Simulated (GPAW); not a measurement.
Computed results, one entry a study.

**Near-edge structure at the O K edge of NaTeH6O6F (R3)**

Symmetry: R3, No. 146, trigonal system. The conventional cell has a = 6.103 Å, b = 6.103 Å, c = 13.476 Å, α = 90.00°, β = 90.00°, γ = 120.00°. Te has 6 O at 1.95 to 1.96 Å nearest. Nearest to Na lie 6 O at 2.39 to 2.66 Å and 1 F at 2.42 Å. Nearest to F lie 3 H at 1.51 Å and 1 Na at 2.42 Å. O has 2 H at 1.03 to 1.72 Å and 1 Te at 1.96 Å and 1 Na at 2.66 Å nearest. O has 1 H at 1.00 Å and 1 Te at 1.95 Å and 1 Na at 2.39 Å nearest. H has 1 O at 1.03 Å nearest. Farther neighbours and most contacts between anions are not listed.

```yaml
method: X-ray absorption from dipole matrix elements to empty bands, plane-wave PAW LDA (and 1 further level or step)
program: GPAW 26.7.0
settings_of_one_run: absorber element O, edge K, core hole FCH, cutoff 500 eV, 4×4×4 k-mesh, smearing width 0.02 eV, charge keyword 0 e, hole distance 5.709 Å, k mesh spectrum 4×4×4, empty bands 89, core width tabulated 0.1559 eV
cost: 4 runs, 3 min in all on 4 MPI ranks of Intel Xeon Platinum 8488C (Sapphire Rapids), shared host (the runs of this entry)
notes: The holes are only 5.7 Å apart, so the shape is probably not converged with cell size; no larger cell was run here. The mesh is coarse (0.32 Å⁻¹ between points), so small maxima may be mesh ripples. The structure is a computed Materials Project entry and may be a hypothetical form.
absorber_and_edge: O K, atom 4 of the ground-state input (counted from 1)
surroundings: 1 H at 1.03 Å, 1 H at 1.72 Å and 1 Te at 1.96 Å (distorted pyramidal, site symmetry 1)
highest_intensity_below_16_ev: 7.6 eV above the zero, height 2.59
photon_energy_of_the_zero_with_the_added_terms: 526.0 eV (raw 534.8 eV; LDA puts this hole about 4 eV below PBE, itself good to a few eV)
```

The O K edge of atom 4, with 1 H at 1.03 Å, 1 H at 1.72 Å and 1 Te at 1.96 Å (distorted pyramidal, site symmetry 1), has its highest intensity of the first 16 eV at 7.6 eV above the zero, near 534 eV in photon energy (LDA puts this hole about 4 eV below PBE, itself good to a few eV), 2.6 times the mean level of the first 20 eV (Gaussian full width 0.9 eV up to 4 eV, rising linearly to 3.5 eV at 25 eV). The O K spectra of the 2 sites differ in shape by up to 22 % r.m.s. after the best shift, and their zeros spread over 0.07 eV.

[Logs are printed without paths, hosts, clocks, repeated set-up lines and the standing remarks that a program may print on its own settings, such as how far it seeks lower states.]

[Hosts, paths, dates, database ids (printed as entryN), source tags and the programs' standing remarks are cut or masked in the printed files.]

[Lists of maxima count a maximum above −3 eV only where it reaches 4 % of the highest in the window and stands out from its surroundings by 2 % of it (1.5 % where it reaches 55 %); shoulders and weaker maxima are passed over, and of the rest the first, up to two pre-edge ones and the few strongest are named.]
